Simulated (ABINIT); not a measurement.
# A GW chain in ABINIT: Li2O (Fm-3m)

How does a plane-wave GW calculation on Li2O (Fm-3m) run from the first input to the gap?

Main program and level: ABINIT 10.8.3; LDA and many-body steps on it, plane waves.

### Step 1. Starting point

It takes space group Fm-3m (No. 225, cubic). Conventional cell: a = 4.610 Å, b = 4.610 Å, c = 4.610 Å, α = 90.00°, β = 90.00°, γ = 90.00°. Li has 4 O at 2.00 Å nearest. Nearest to O lie 8 Li at 2.00 Å. Farther neighbours and most contacts between anions are not listed.

The cell and positions come from the Crystallography Open Database and are kept as given unless a step says otherwise.

### Step 2. Ground state

This step: ABINIT 10.8.3; DFT, LDA, plane waves, norm-conserving pseudopotentials.

The ground-state density comes first.

The input, run.abi:

```
acell 3*1.0 Angstrom
rprim 
  -0.000000000000 2.305000000000 2.305000000000
  2.305000000000 0.000000000000 2.305000000000
  2.305000000000 2.305000000000 -0.000000000000
ntypat 2
znucl 3 8
natom 3
typat 1 1 2
xred 
  0.250000000000 0.250000000000 0.250000000000
  0.750000000000 0.750000000000 0.750000000000
  0.000000000000 0.000000000000 0.000000000000
pp_dirpath "pseudos"
pseudos "Li.upf, O.upf"
ecut 36
ngkpt 8 8 8
nshiftk 1
shiftk 0 0 0
kptopt 1
chksymbreak 0
nband 11
occopt 1
tolvrs 1e-10
nstep 60
prtwf 0
optforces 0
optstress 0
indata_prefix "in"
outdata_prefix "out"
tmpdata_prefix "tmp"
```

The run is started by

```sh
> OMP_NUM_THREADS=1 mpirun -n 4 abinit run.abi > log
```

Numbers of over 12 decimals in the logs are rounded to 6 here.

What it wrote:

```text
.Version 10.8.3 of ABINIT. v10.8.2 released Aug 2026.

 Symmetries : space group Fm -3 m (#225); Bravais cF (face-center cubic)
================================================================================
 Values of the parameters that define the memory need of the present run
     intxc =       0    ionmov =       0      iscf =       7    lmnmax =       5
     lnmax =       5     mgfft =      36  mpssoang =       3    mqgrid =    3001
     natom =       3  nloc_mem =       1    nspden =       1   nspinor =       1
    nsppol =       1      nsym =      48    n1xccc =    2501    ntypat =       2
    occopt =       1   xclevel =       1
-    mband =          11        mffmem =           1         mkmem =           8
       mpw =        1727          nfft =       46656          nkpt =          29
================================================================================
  Rough estimation (10% accuracy) of disk space for files :
================================================================================

--------------------------------------------------------------------------------
------------- Echo of variables that govern the present computation ------------
--------------------------------------------------------------------------------
 -outvars: echo values of preprocessed input variables --------
            acell      1.8897261259E+00  1.8897261259E+00  1.8897261259E+00 Bohr

      chksymbreak           0
             ecut      3.60000000E+01 Hartree
-          fftalg         312

              ixc       -1012
              kpt      0.00000000E+00  0.00000000E+00  0.00000000E+00
                       1.25000000E-01  0.00000000E+00  0.00000000E+00
                       2.50000000E-01  0.00000000E+00  0.00000000E+00
                       3.75000000E-01  0.00000000E+00  0.00000000E+00
                       5.00000000E-01  0.00000000E+00  0.00000000E+00
                       1.25000000E-01  1.25000000E-01  0.00000000E+00
                       2.50000000E-01  1.25000000E-01  0.00000000E+00
                       3.75000000E-01  1.25000000E-01  0.00000000E+00
                       5.00000000E-01  1.25000000E-01  0.00000000E+00
   [... 18 further rows ...]
                      -3.75000000E-01  5.00000000E-01  1.25000000E-01
                      -2.50000000E-01  5.00000000E-01  2.50000000E-01
         kptrlatt        8    0    0      0    8    0      0    0    8
          kptrlen      4.92804633E+01
P           mkmem           8
            natom           3
            nband          11
            ngfft          36      36      36
             nkpt          29
            nstep          60
             nsym          48
           ntypat           2
              occ      2.000000  2.000000  2.000000  2.000000  2.000000  2.000000
                       0.000000  0.000000  0.000000  0.000000  0.000000
        optforces           0
        optstress           0
            prtwf           0
            rprim     -0.0000000000E+00  2.3050000000E+00  2.3050000000E+00
[...]
spgroup         225

           tolvrs      1.00000000E-10

             xred      2.5000000000E-01  2.5000000000E-01  2.5000000000E-01
[...]
znucl        3.00000    8.00000

================================================================================

 chkinp: Checking input parameters for consistency.

================================================================================
== DATASET  1 ==================================================================
-   mpi_nproc: 4, omp_nthreads: 1 (-1 if OMP is not activated)

--- !DatasetInfo
iteration_state: {dtset: 1, }
dimensions: {natom: 3, nkpt: 29, mband: 11, nsppol: 1, nspinor: 1, nspden: 1, mpw: 1727, }
cutoff_energies: {ecut:  36.0, pawecutdg:  -1.0, }
electrons: {nelect:   1.20000000E+01, charge:   0.00000000E+00, occopt:   1.00000000E+00, tsmear:   1.00000000E-02, }

 Real(R)+Recip(G) space primitive vectors, cartesian coordinates (Bohr,Bohr^-1):
 R(1)=  0.0000000  4.3558187  4.3558187  G(1)= -0.1147890  0.1147890  0.1147890
 R(2)=  4.3558187  0.0000000  4.3558187  G(2)=  0.1147890 -0.1147890  0.1147890
 R(3)=  4.3558187  4.3558187  0.0000000  G(3)=  0.1147890  0.1147890 -0.1147890
 Unit cell volume ucvol=  1.6528726E+02 bohr^3
 Angles (23,13,12)=  6.00000000E+01  6.00000000E+01  6.00000000E+01 degrees

 getcut: wavevector=  0.0000  0.0000  0.0000  ngfft=  36  36  36
         ecut(hartree)=     36.000   => boxcut(ratio)=   2.16372

--- Pseudopotential description ------------------------------------------------
- Li Generated using ONCVPSP code by D. R. Hamann
-  3.00000   3.00000  180309                  znucl, zion, pspdat
12 -1012 1 -1 1944                            pspcod,pspxc,lmax,lloc,mmax
     nproj     2     2     0
  pspatm : epsatm=    2.61415252
         --- l  ekb(1:nproj) -->
[...]
pspatm: atomic psp has been read  and splines computed

- O Generated using ONCVPSP code by D. R. Hamann
-  8.00000   6.00000  201201                  znucl, zion, pspdat
12 -1012 2 -1 926                             pspcod,pspxc,lmax,lloc,mmax
     nproj     2     2     1
  pspatm : epsatm=    6.27558587
         --- l  ekb(1:nproj) -->
[...]
2   -1.033686
 pspatm: atomic psp has been read  and splines computed

   1.38046691E+02                                ecore*ucvol(ha*bohr**3)
--------------------------------------------------------------------------------

_setup2: Arith. and geom. avg. npw (full set) are    1705.467    1705.452

================================================================================

--- !BeginCycle
iteration_state: {dtset: 1, }
solver: {iscf: 7, nstep: 60, nline: 4, wfoptalg: 0, }
tolerances: {tolvrs: 1.00E-10, }

     iter   Etot(hartree)      deltaE(h)  residm     vres2
 ETOT  1  -30.744148941522    -3.074E+01 7.403E-02 5.212E+02
 ETOT  2  -30.672661218370     7.149E-02 1.105E-03 7.470E+02
 ETOT  3  -30.872519827774    -1.999E-01 5.577E-03 1.154E+01
 ETOT  4  -30.875203280460    -2.683E-03 2.803E-04 7.793E-02
 ETOT  5  -30.875220786895    -1.751E-05 7.702E-06 7.058E-03
 ETOT  6  -30.875222593706    -1.807E-06 1.104E-05 2.499E-05
 ETOT  7  -30.875222598582    -4.876E-09 2.516E-07 2.886E-06
 ETOT  8  -30.875222598908    -3.264E-10 4.313E-07 3.584E-08
 ETOT  9  -30.875222598922    -1.377E-11 9.662E-09 3.254E-10
 ETOT 10  -30.875222598923    -1.062E-12 1.786E-08 1.368E-12

 At SCF step   10       vres2   =  1.37E-12 < tolvrs=  1.00E-10 =>converged.

--- !ResultsGS
iteration_state: {dtset: 1, }
comment   : Summary of ground state results
lattice_vectors:
- [ -0.0000000,   4.3558187,   4.3558187, ]
- [  4.3558187,   0.0000000,   4.3558187, ]
- [  4.3558187,   4.3558187,  -0.0000000, ]
lattice_lengths: [   6.16006,    6.16006,    6.16006, ]
lattice_angles: [ 60.000,  60.000,  60.000, ] # degrees, (23, 13, 12)
lattice_volume:   1.6528726E+02
convergence: {deltae: -1.062E-12, res2:  1.368E-12, residm:  1.786E-08, diffor:  0.000E+00, }
etotal    :  -3.08752226E+01
entropy   :   0.00000000E+00
fermie    :   2.11466889E-02
cartesian_stress_tensor: null
pressure_GPa: null
xred      :
- [  2.5000E-01,   2.5000E-01,   2.5000E-01, Li]
- [  7.5000E-01,   7.5000E-01,   7.5000E-01, Li]
- [  0.0000E+00,   0.0000E+00,   0.0000E+00,  O]
cartesian_forces: null
force_length_stats: {min: null, max: null, mean: null, }

 Integrated electronic density in atomic spheres:
 ------------------------------------------------
 Atom  Sphere_radius  Integrated_density
[...]
3        2.00000          6.17558120
================================================================================

 ----iterations are completed or convergence reached----

 Mean square residual over all n,k,spin=   78.801E-12; max=  17.861E-09
 reduced coordinates (array xred) for    3 atoms
       0.250000000000      0.250000000000      0.250000000000
       0.750000000000      0.750000000000      0.750000000000
       0.000000000000      0.000000000000      0.000000000000
 rms dE/dt=  0.0000E+00; max dE/dt=  0.0000E+00; dE/dt below (all hartree)
    1       0.000000000000      0.000000000000      0.000000000000
    2       0.000000000000      0.000000000000      0.000000000000
    3       0.000000000000      0.000000000000      0.000000000000

 cartesian coordinates (angstrom) at end:
    1      1.152500     1.152500     1.152500
    2      3.457500     3.457500     3.457500
    3      0.000000     0.000000     0.000000
 length scales=  1.889726125908  1.889726125908  1.889726125908 bohr
              =  1.000000000000  1.000000000000  1.000000000000 angstroms
 prteigrs : about to open file out_EIG
 Fermi (or HOMO) energy (hartree) =   0.02115   Average Vxc (hartree)=  -0.37565
 Eigenvalues (hartree) for nkpt=  29  k points:
 kpt#   1, nband= 11, wtk=  0.00195, kpt=  0.0000  0.0000  0.0000 (reduced coord)
  -1.51679   -1.50300   -0.53255    0.02115    0.02115    0.02115    0.21616    0.44960
   0.44960    0.44960    0.71287
 prteigrs : prtvol=0 or 1, do not print more k-points.

--- !EnergyTerms
iteration_state     : {dtset: 1, }
comment             : Components of total free energy in Hartree
kinetic             :  2.14992211772524E+01
hartree             :  7.38413582422010E+00
xc                  : -7.41466230738813E+00
Ewald energy        : -1.86496015240044E+01
psp_core            :  8.35192554418203E-01
local_psp           : -2.28441399783778E+01
non_local_psp       : -1.16853683450434E+01
total_energy        : -3.08752225989230E+01
total_energy_eV     : -8.40157607569936E+02
band_energy         : -7.23516928893248E+00

== END DATASET(S) ==============================================================
================================================================================

 -outvars: echo values of variables after computation  --------
           etotal     -3.0875222599E+01
            nband          11
             nkpt          29
          spgroup         225
 [... the other variables as echoed above ...]

 Calculation completed.
```

Elapsed: 6.9 s, on 4 MPI ranks of Arm Neoverse V1, shared host; peak memory 0.26 GiB.

This step gave:

```yaml
total_energy: -840.1576 eV
gap: 4.840 eV
k_of_the_valence_top: 0, 0, 0
k_of_the_conduction_bottom: 0.5, 0.5, 0
least_direct_gap: 5.306 eV
```

The gap is indirect, with the least direct gap 0.47 eV higher.

[end of part 1 of 3]

[Paths, hosts, dates, memory and timing lines, banners, echoed tables and standing remarks are left out of the program output.]

[Logs are printed without paths, hosts, clocks, repeated set-up lines and the standing remarks that a program may print on its own settings, such as how far it seeks lower states.]

[Runs of the session that timed out or met a known fault of the program may be left out.]

[Hosts, paths, dates, database ids (printed as entryN), source tags and the programs' standing remarks are cut or masked in the printed files.]

[G0W0 gaps are taken among the corrected bands and points alone; a level outside them can change the order at an edge.]

[Where the unnamed code stands beside ABINIT at settings called matched, ABINIT's density can come from a denser mesh and the files from another edition; pairs whose starting gaps differed by over 0.03 eV were left out, so agreement reads better than it is.]
